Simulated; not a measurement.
## Charge state 0 of V_F in LiF (Fm-3m)

One charge state (0) of a vacancy in LiF (Fm-3m), run in a cell of 54 host atoms with 1 F taken out.

Method: plane-wave PAW DFT, PBEsol; relaxation and single points of a defect supercell.

**1. The starting structure**

The cell holds 53 atoms: 27 Li and 26 F. Its edges and angles: a = 8.372 Å, b = 8.372 Å, c = 8.372 Å, α = 60.0°, β = 60.0°, γ = 60.0°. It derives from LiF (space group Fm-3m). Nearest the centre at fractional (0.500, 0.500, 0.500): Li28 at 1.97 Å, Li32 at 1.97 Å, Li44 at 1.97 Å, Li34 at 1.97 Å, Li50 at 1.97 Å, Li46 at 1.97 Å, F16 at 2.79 Å, F39 at 2.79 Å.

Structure file:

```xyz
53
Lattice="0.0000 5.9197 5.9197 5.9197 0.0000 5.9197 5.9197 5.9197 0.0000" Properties=species:S:1:pos:R:3 pbc="T T T"
Li    0.0000    0.0000    0.0000
F     1.9732    1.9732    1.9732
Li    1.9732    1.9732    0.0000
F     3.9465    3.9465    1.9732
Li    3.9465    3.9465    0.0000
F     5.9197    5.9197    1.9732
Li    1.9732    0.0000    1.9732
F     3.9465    1.9732    3.9465
Li    3.9465    1.9732    1.9732
F     5.9197    3.9465    3.9465
Li    5.9197    3.9465    1.9732
F     7.8930    5.9197    3.9465
Li    3.9465    0.0000    3.9465
F     5.9197    1.9732    5.9197
Li    5.9197    1.9732    3.9465
F     7.8930    3.9465    5.9197
Li    7.8930    3.9465    3.9465
F     9.8662    5.9197    5.9197
Li    0.0000    1.9732    1.9732
F     1.9732    3.9465    3.9465
Li    1.9732    3.9465    1.9732
F     3.9465    5.9197    3.9465
Li    3.9465    5.9197    1.9732
F     5.9197    7.8930    3.9465
Li    1.9732    1.9732    3.9465
F     3.9465    3.9465    5.9197
Li    3.9465    3.9465    3.9465
Li    5.9197    5.9197    3.9465
F     7.8930    7.8930    5.9197
Li    3.9465    1.9732    5.9197
F     5.9197    3.9465    7.8930
Li    5.9197    3.9465    5.9197
F     7.8930    5.9197    7.8930
Li    7.8930    5.9197    5.9197
F     9.8662    7.8930    7.8930
Li    0.0000    3.9465    3.9465
F     1.9732    5.9197    5.9197
Li    1.9732    5.9197    3.9465
F     3.9465    7.8930    5.9197
Li    3.9465    7.8930    3.9465
F     5.9197    9.8662    5.9197
Li    1.9732    3.9465    5.9197
F     3.9465    5.9197    7.8930
Li    3.9465    5.9197    5.9197
F     5.9197    7.8930    7.8930
Li    5.9197    7.8930    5.9197
F     7.8930    9.8662    7.8930
Li    3.9465    3.9465    7.8930
F     5.9197    5.9197    9.8662
Li    5.9197    5.9197    7.8930
F     7.8930    7.8930    9.8662
Li    7.8930    7.8930    7.8930
F     9.8662    9.8662    9.8662
```

Screening for the image-charge correction: ε∞ = 2.09, ε0 = 9.46, from a response run on this crystal (DFPT, PBEsol) at that run's own cell.

The relaxed host is scaled by −1.5 % along all axes; the dielectric constants are those of the unstrained host.

The cell's shortest repeat is 8.4 Å.

The total moment is held at 1 μB.

**2. Relaxation, PBEsol**

Random displacements of about 0.05 Å break the site symmetry at the start, so that the relaxation can reach a distorted minimum if there is one. Forces are taken at one point at (¼, ¼, ¼). The electron count is odd, so at least one spin is unpaired; this run locks the moment at 1 μB.

Input file q0_M1.relax/input.yaml:

```yaml
crystal:
  lattice:
    - [0.0, 1.97324444, 1.97324444]
    - [1.97324444, 0.0, 1.97324444]
    - [1.97324444, 1.97324444, 0.0]
  atoms:
    - { symbol: Li, position: [0.0, 0.0, 0.0] }
    - { symbol: F, position: [0.5, 0.5, 0.5] }
  supercell: [3, 3, 3]
  defects: [{ vacancy: 27 }]
basis:
  ecutwfc: 420
  xc_grid: 2
hamiltonian:
  xc: pbesol
  pseudopotentials: { kind: paw, paw: { folder: soft_1 }, xc_functional: pbe }
kpoints:
  mp_grid: { grid: [1, 1, 1], shift: [0.25, 0.25, 0.25] }
magnetization:
  spin_polarized: true
  initial_magnetization: 1
  spin_locking: { lock_magnetization: hard }
scf:
  occupations: { method: fixed }
  max_iter: 100
output:
  forces: true
  charged_corrections: { epsilon: 2.09, static_epsilon: 9.46 }
relax:
  f_tol: 0.02
  max_steps: 80
  random_displacement: { amplitude: 0.05, seed: 8359 }
checkpoint:
  write: "../q0_M1.relax.run"
  compress: false
  write_wavefunctions: true
  write_every: 100000
```

Launch:

```bash
$ dft run input.yaml --threads 4 --pin off --max-ram 7536MiB --backend cpu --events-out ev --progress --plain --runs-dir out
```

Numbers of over 12 decimals in the logs are rounded to 6 here.

The program printed:

```text
[... repeated set-up lines and file paths are left out, and long positions are rounded to six places ...]
Engine: dft, aarch64-unknown-linux-gnu
Pseudopotentials: kind: paw
Pseudopotential: Li, paw, valence charge 3, recommended cutoff 420 eV (normal), soft_1/Li.paw
Pseudopotential: F, paw, valence charge 7, recommended cutoff 420 eV (normal), soft_1/F.paw
Functional definition: PBEsol
  exchange = pbesol_x
  correlation = pbesol_c
Crystal: 53 atoms, lattice volume = 414.893 Å³
Basis set: ecut = 420 eV, 7991 PW (Γ), exchange–correlation on 120×120×120 points (8 copies of the dense FFT grid, shifted against one another)
Bands: 185, of which v1, the nominal top of the filled ones, is band 132 counted from 1 (131 counted from 0)
Symmetry: 1 space group operations
k-points: 1
Non-local potential: Li, projectors of the file, l = 0: 3, l = 1: 2, l = 2: 1
Non-local potential: F, projectors of the file, l = 0: 2, l = 1: 2, l = 2: 1
PAW form: soft (Blöchl's): semilocal exchange-correlation on the pseudo side does not see the compensation charge
PAW frozen core: F, regenerated for the run's functional, and the local potential with it (the file was generated under x = pbe(κ = 0.804, μ = 0.219515), c = pbe(β = 0.066725))
PAW one-centre angular grid: Li, 110 points (default); XC on 64 Gauss nodes
PAW one-centre angular grid: F, 110 points (default); XC on 64 Gauss nodes
Initial density: superposition of atomic densities (chi_scale 0.1, normalization cell, long waves kept (reshape's long-wave potential 0.29 eV rms))
Starting moments: Σ|m| = 1 μB on 53 of 53 sites
Initial wavefunctions: pseudopotential atomic-orbital guess
Functional: x = pbesol(κ = 0.804, μ = 0.123457), c = pbesol(β = 0.046)
SCF iter   1: F=—  HF=-26369.944232 eV  |F-HF|=—  |Δ(HF+E_count)|=         —  Δρ=3.43e-2 (↑3.21e-2 ↓3.43e-2)  dr2=1.09e1  dr2_m=1.08e-1  M=1.000 μB ∫|m|=1.026 μB  β_m=0.30  ethr=3.10e-3  ⟨swp⟩=4.0  Hψ=1222  notcnv=0  defer=98
preconditioner: auto → Resta (q_TF=auto, 2.529 Å⁻¹)  ε∞=2.7  [insulator: Δε(μ)=4.343 eV  Ē_g=19.945 eV  n_scr=112 (ndim 8)  ℏωp=26.4 eV  f_vac=0.000  ε∞_Penn≈2.7]
spin=Collinear: Resta preconditioning applied to the charge; magnetization (m = ρ↑ − ρ↓) channel mixes plain (no charge-response kernel on spin).
SCF iter   2: F=—  HF=-26370.182757 eV  |F-HF|=—  |Δ(HF+E_count)|=   2.39e-1  Δρ=2.31e-2 (↑2.11e-2 ↓2.31e-2)  dr2=4.72e0  dr2_m=5.79e-2  M=1.000 μB ∫|m|=1.023 μB  β_m=0.55  ethr=3.10e-3  ⟨swp⟩=2.0  Hψ=398  notcnv=0  defer=97
SCF iter   3: F=—  HF=-26371.623575 eV  |F-HF|=—  |Δ(HF+E_count)|=    1.44e0  Δρ=6.63e-3 (↑6.37e-3 ↓6.63e-3)  dr2=4.92e-1  dr2_m=3.00e-3  M=1.000 μB ∫|m|=1.027 μB  β_m=0.61  ethr=1.80e-3  ⟨swp⟩=3.0  Hψ=451  notcnv=0  defer=99
SCF iter   4: F=—  HF=-26371.660686 eV  |F-HF|=—  |Δ(HF+E_count)|=   3.71e-2  Δρ=1.21e-3 (↑1.09e-3 ↓1.21e-3)  dr2=1.13e-2  dr2_m=2.60e-4  M=1.000 μB ∫|m|=1.016 μB  β_m=0.80  ethr=1.87e-4  ⟨swp⟩=3.5  Hψ=597  notcnv=0  defer=103
SCF iter   5: F=—  HF=-26371.690074 eV  |F-HF|=—  |Δ(HF+E_count)|=   2.94e-2  Δρ=3.14e-4 (↑3.10e-4 ↓3.14e-4)  dr2=9.06e-4  dr2_m=3.84e-6  M=1.000 μB ∫|m|=1.013 μB  β_m=0.73  ethr=4.28e-6  ⟨swp⟩=3.0  Hψ=481  notcnv=0  defer=103
SCF iter   6: F=—  HF=-26371.690250 eV  |F-HF|=—  |Δ(HF+E_count)|=   1.76e-4  Δρ=1.03e-4 (↑1.03e-4 ↓1.01e-4)  dr2=1.03e-4  dr2_m=8.82e-7  M=1.000 μB ∫|m|=1.013 μB  β_m=0.70  ethr=3.45e-7  ⟨swp⟩=2.5  Hψ=564  notcnv=0  defer=103
SCF iter   7: F=—  HF=-26371.690240 eV  |F-HF|=—  |Δ(HF+E_count)|=   9.41e-6  Δρ=2.10e-5 (↑2.10e-5 ↓1.87e-5)  dr2=6.35e-6  dr2_m=9.67e-8  M=1.000 μB ∫|m|=1.013 μB  β_m=0.82  ethr=3.80e-9  ⟨swp⟩=2.0  Hψ=1080  notcnv=0
SCF iter   8: F=-26371.690243 eV  HF=-26371.690243 eV  |F-HF|=9.12e-8  |Δ(HF+E_count)|=   2.89e-6  Δρ=4.94e-6 (↑4.94e-6 ↓4.73e-6)  dr2=4.19e-7  dr2_m=1.61e-9  M=1.000 μB ∫|m|=1.013 μB  ethr=2.42e-9  ⟨swp⟩=3.0  Hψ=667  notcnv=0
SCF 1 converged in 8 iterations: F = -26371.690243 eV  dr2 = 4.19e-7
  greatest PAW one-centre occupation: 1.000 electrons in one spin orbital (limit 2), on the Li atom at site 39 (counted from 0), in its partial waves of l = 0
relax step   1: F+E_penalty+E_count = -26371.69024321 eV  Δ(F+E_penalty+E_count) = +0.000e0 eV  max|allowed force component| = 3.117e-1 eV/Å  Δτ_max = 0.0000 Å  (8 SCF iters, dr2 threshold 1.00e-5 eV, accepted)
[... the SCF cycles and remarks between the steps are left out from here to the last step ...]
relax step   2: F+E_penalty+E_count = -26371.84239191 eV  Δ(F+E_penalty+E_count) = -1.521e-1 eV  max|allowed force component| = 2.476e-1 eV/Å  Δτ_max = 0.0313 Å  (5 SCF iters, dr2 threshold 6.07e-6 eV, accepted)
relax step   3: F+E_penalty+E_count = -26372.01861845 eV  Δ(F+E_penalty+E_count) = -1.762e-1 eV  max|allowed force component| = 1.834e-2 eV/Å  Δτ_max = 0.0539 Å  (6 SCF iters, dr2 threshold 3.83e-6 eV, accepted)
iter 1 solved again at ethr=2.47e-10 eV; its pass at ethr=3.10e-3 eV (dr2=6.49e-7 eV) is discarded
SCF iter   1: F=—  HF=-26372.018619 eV  |F-HF|=—  |Δ(HF+E_count)|=         —  Δρ=8.35e-6 (↑8.07e-6 ↓8.35e-6)  dr2=6.49e-7  dr2_m=1.85e-9  M=1.000 μB ∫|m|=1.013 μB  β_m=0.30  ethr=2.47e-10  ⟨swp⟩=1.0  Hψ=898  notcnv=0  defer=89
SCF iter   2: F=—  HF=-26372.018619 eV  |F-HF|=—  |Δ(HF+E_count)|=   9.23e-9  Δρ=4.46e-6 (↑4.23e-6 ↓4.46e-6)  dr2=2.12e-7  dr2_m=1.10e-9  M=1.000 μB ∫|m|=1.013 μB  β_m=0.45  ethr=2.47e-10  ⟨swp⟩=2.0  Hψ=376  notcnv=0  defer=89
iter 3 did not close the SCF: its close was put off for a magnetic moment that had not settled (scf_convergence_deferred on its scf_iter line)
SCF iter   3: F=-26372.018619 eV  HF=-26372.018619 eV  |F-HF|=3.16e-8  |Δ(HF+E_count)|=   1.09e-7  Δρ=1.86e-6 (↑1.80e-6 ↓1.86e-6)  dr2=4.85e-8  dr2_m=2.70e-10  M=1.000 μB ∫|m|=1.013 μB  β_m=0.72  ethr=3.80e-11  ⟨swp⟩=3.0  Hψ=796  notcnv=0
SCF iter   4: F=-26372.018619 eV  HF=-26372.018619 eV  |F-HF|=3.53e-10  |Δ(HF+E_count)|=   3.81e-8  Δρ=2.91e-7 (↑2.76e-7 ↓2.91e-7)  dr2=7.88e-10  dr2_m=3.27e-12  M=1.000 μB ∫|m|=1.013 μB  ethr=1.84e-11  ⟨swp⟩=1.0  Hψ=840  notcnv=0
SCF 4 converged in 4 iterations: F = -26372.018619 eV  dr2 = 7.88e-10
relax step   4: F+E_penalty+E_count = -26372.01861870 eV  Δ(F+E_penalty+E_count) = -2.483e-7 eV  max|allowed force component| = 1.823e-2 eV/Å  Δτ_max = 0.0000 Å  (4 SCF iters, accepted)
NSCF: frozen V_eff on 1 k-points
the band table was solved once a step of the walk had ended and its energy, with any forces and stress, was formed, with the checks that follow a solve (1796 applications of the Hamiltonian). They found nothing against the state; [...]
SCF converged after 4 iterations
Magnetization: 1.0000 μB (132.0000 up, 131.0000 down)
Absolute magnetization: 1.0126 μB (∫|ρ↑−ρ↓|, with the PAW one-centre terms)
Spin contamination: 0.0009 ħ² per cell (⟨S²⟩ above its minimum at these occupations)
Per-site moments (μB) at R_I (Å): [(5.279285558271599e-5, 0.812411), (3.0179796720260034e-5, 0.813517), (0.000590502, 0.811890), [... 50 left out ...]
Free energy (F): -26372.018619 eV
Harris-Foulkes:  -26372.018619 eV  (|F-HF|=3.53e-10)
Internal energy: -26372.018619 eV  (E = F + TS)
E sigma→0 (E₀):  -26372.018619 eV
Fermi energy:    7.121274 (↑ 7.121274, ↓ 1.146215) eV
--- Per-component energies (eV) ---
  E_band       = -3058.516348
  E_kinetic    = 5642.192118
  E_local      = -17167.069857  (includes V_loc(G=0)·N_el)
  E_nonlocal   = 1756.517372
  E_hartree    = 5977.801293
  E_xc         = -2245.568896
  E_vxc        = -2901.440867  (∫ρ·V_xc dr)
  E_paw        = -5769.474050  (= ΣΔE_a)
  E_vpaw       = -2344.345704  (= ΣTr[D̂ρ^β])
  E_aug_tail   = 0.026436  (compensation charges beyond the density's cutoff)
  E_ewald      = -14567.546545
  E_core_change = 1.103509  (= ΣΔE_core)
  E_smearing   = -0.000000  (= −TS)
  E_closure    = 0.000000  (closes the sum)
  Σ components = -26372.018619   (vs F -26372.018619, Δ=0.00e0)
--- Forces (eV/Å), atoms counted from 1 ---
  atom   1  Li     0.00142499    -0.00015076    -0.00285364
  atom   2  F     -0.00556541    -0.00517566    -0.00345597
  [... 7 atoms left out ...]
  atom  10  F     -0.00341456     0.01482773     0.01194364
  [... 15 atoms left out ...]
  atom  26  F      0.00817671     0.01181133    -0.00215712
  [... 1 atom left out ...]
  atom  28  Li    -0.00511089    -0.00476636    -0.01597775
  [... 2 atoms left out ...]
  atom  31  F     -0.00114240     0.00860081    -0.01014117
  atom  32  Li    -0.00341695    -0.01592701    -0.00528971
  [... 1 atom left out ...]
  atom  34  Li     0.01579923     0.00157683    -0.00277524
  [... 8 atoms left out ...]
  atom  43  F      0.01144636    -0.00095414    -0.00881713
  atom  44  Li    -0.01714605     0.00032980    -0.00177749
  [... 1 atom left out ...]
  atom  46  Li     0.00207193     0.01544996    -0.00291120
  [... 3 atoms left out ...]
  atom  50  Li     0.00249942    -0.00004177     0.01823352
  [... 3 atoms left out ...]
  max |Σ_I F_I| component: 1.07e-5 eV/Å
--- Band table (eV) ---
  k-point 0 ↑: bands = ["-38.8968", "-38.8599", "-38.8473", "-38.8466", [... 177 left out ...] "18.8944", "18.8947", "19.3326", "19.5080"]
  k-point 0 ↓: bands = ["-38.8933", "-38.8564", "-38.8462", "-38.8445", [... 177 left out ...] "19.0152", "19.0156", "19.4661", "19.6832"]
--- Relaxed structure (4 steps of the walk, 4 accepted, 0 SCFs on fresh bases) ---
  F+E_penalty+E_count = -26372.01861870 eV   max|allowed force component| = 1.823e-2 eV/Å
  atoms:
    - { symbol: Li, position: [-1.1596325627066119e-5, 0.000122, -0.000332] }
    - { symbol: F, position: [0.166516, 0.166679, 0.166502] }
    [... 7 atoms left out ...]
    - { symbol: F, position: [0.165587, 0.500202, 0.499769] }
    [... 15 atoms left out ...]
    - { symbol: F, position: [0.499712, 0.500129, 0.165817] }
    [... 1 atom left out ...]
    - { symbol: Li, position: [0.330640, 0.330949, 0.669119] }
    [... 2 atoms left out ...]
    - { symbol: F, position: [0.499906, 0.834218, 0.165773] }
    - { symbol: Li, position: [0.330643, 0.669471, 0.330582] }
    [... 1 atom left out ...]
    - { symbol: Li, position: [0.330811, 0.669495, 0.668883] }
    [... 8 atoms left out ...]
    - { symbol: F, position: [0.834009, 0.500014, 0.165702] }
    - { symbol: Li, position: [0.668833, 0.330966, 0.330658] }
    [... 1 atom left out ...]
    - { symbol: Li, position: [0.669187, 0.331158, 0.668909] }
    [... 3 atoms left out ...]
    - { symbol: Li, position: [0.669108, 0.669250, 0.330730] }
    [... 3 atoms left out ...]
```

Elapsed: 26 s, on 4 threads of Arm Neoverse V1, shared host; peak memory 1.1 GiB; 100 s of CPU time.

The steps of the relaxation:

```
step  energy less that of the first step (eV)  largest force component (eV/Å)
   1                                   0.0000                          0.3117
   2                                  -0.1521                          0.2476
   3                                  -0.3284                          0.0183
   4                                  -0.3284                          0.0182
```

The atoms that moved most (Å, from the sites as typed, ahead of the random displacement):

```
atom      dx      dy      dz  length
Li32   0.001  -0.030   0.001   0.030
Li34   0.030   0.000   0.002   0.030
Li46   0.001   0.030   0.002   0.030
Li28   0.001   0.000  -0.030   0.030
Li50   0.000   0.001   0.030   0.030
Li44  -0.030  -0.001  -0.001   0.030
 F10   0.000  -0.006  -0.005   0.008
 F29   0.006   0.005  -0.001   0.007
```

The largest force component ends at 0.0182 eV/Å, within the tolerance of 0.02 eV/Å. The energy fell by 0.33 eV, counted from the randomly displaced start.

Neighbours of the ideal centre at the end:

```
atom  distance (Å)
Li46         2.001
Li50         2.003
Li44         2.003
Li34         2.003
Li28         2.003
Li32         2.005
 F45         2.795
 F39         2.795
 F29         2.796
 F24         2.796
 F33         2.797
 F22         2.797
 F43         2.797
 F12         2.797
 F31         2.798
 F26         2.798
```

[end of part 1 of 2]

[Logs are printed without paths, hosts, clocks, repeated set-up lines and the standing remarks that a program may print on its own settings, such as how far it seeks lower states.]

[Hosts, paths, dates, database ids (printed as entryN), source tags and the programs' standing remarks are cut or masked in the printed files.]

[A defect's name tells the site on which it was built; relaxed atoms can leave that site.]

[For some hosts the program warned that the k-mesh of the response run may be too coarse for force constants and the static dielectric constant; such warnings are not shown here.]
